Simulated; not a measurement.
## Magnetic state of CsFe2As2 from several starts: cost of one run

PBEsol; plane-wave spin-polarised DFT, collinear, PAW, self-consistent single point; PAW set soft_1. The cell holds 10 atoms.

This order needs a doubled cell of 10 atoms.

input.yaml reads:

```yaml
crystal:
  lattice:
    - [-1.8358357573, 1.8358357573, 8.0064421533]
    - [1.8358357573, -1.8358357573, 8.0064421533]
    - [3.6716715146, 3.6716715146, -16.0128843066]
  atoms:
    - { symbol: Cs, position: [0.0, 0.0, 0.0] }
    - { symbol: Cs, position: [0.0, 0.0, 0.5] }
    - { symbol: Fe, position: [0.75, 0.25, 0.25], spin: 2.8 }
    - { symbol: Fe, position: [0.75, 0.25, 0.75], spin: -2.8 }
    - { symbol: Fe, position: [0.25, 0.75, 0.25], spin: 2.8 }
    - { symbol: Fe, position: [0.25, 0.75, 0.75], spin: -2.8 }
    - { symbol: As, position: [0.65563212, 0.65563212, 0.0] }
    - { symbol: As, position: [0.65563212, 0.65563212, 0.5] }
    - { symbol: As, position: [0.34436788, 0.34436788, 0.0] }
    - { symbol: As, position: [0.34436788, 0.34436788, 0.5] }
magnetization:
  spin_polarized: true
kpoints:
  mp_grid: { grid: [16, 16, 8] }
hamiltonian:
  xc: pbesol
  pseudopotentials: { kind: paw, paw: { folder: soft_1 }, xc_functional: pbe }
scf:
  occupations: { method: fermi_dirac, width: 0.1 }
  lower_state_search: "off"
checkpoint:
  write: ground.run
  compress: false
  write_wavefunctions: false
  write_every: 100000
```

Command:

```sh
$ dft run input.yaml --threads 4 --pin off --max-ram 8192MiB --backend cpu --events-out ev --progress --plain --runs-dir out
```

The cutoff in use is 420 eV. For reference, a run of the same kind (5 atoms, 349 k-points, 46 bands, 2,127 plane waves and two spins; 25 SCF cycles) took 2 min and 2 GiB on the same hardware.

**Question.** How long does this run take on 4 threads of Arm Neoverse V1, shared host, and how much memory does it need?

A cutoff of 420 eV is a sphere of radius 10.5 Å⁻¹, so a cell of 216 Å³ holds about V·G³/6π² = 4,219 plane waves. Symmetry cuts the 16×16×8 mesh from 2048 to 333 points. The run has 333 k-points, 92 bands, 4,239 plane waves and two spins. Taking the work of a cycle as k-points × spins × bands × plane waves, that is 3.8 times the reference, or 7.8 min at the reference's 25 cycles. The run needed 28 SCF cycles, which makes it about 8.7 min. One copy of the wavefunctions takes 3.9 GiB at 16 bytes a coefficient, against 1 GiB in the reference; grids, projectors and work arrays come on top. Measured: about 5.5 min, with a peak of 6 GiB. The run was quicker than this simple count says.

[Logs and program files are shortened in this print: banners, set-up blocks, solver, clock and traceback lines can be left out without a mark of their own.]

[Logs are printed without paths, hosts, clocks, repeated set-up lines and the standing remarks that a program may print on its own settings, such as how far it seeks lower states.]

[Hosts, paths, dates, database ids (printed as entryN), source tags and the programs' standing remarks are cut or masked in the printed files.]

[Where a cell is said to come from a database of computed structures, the database is the Materials Project.]
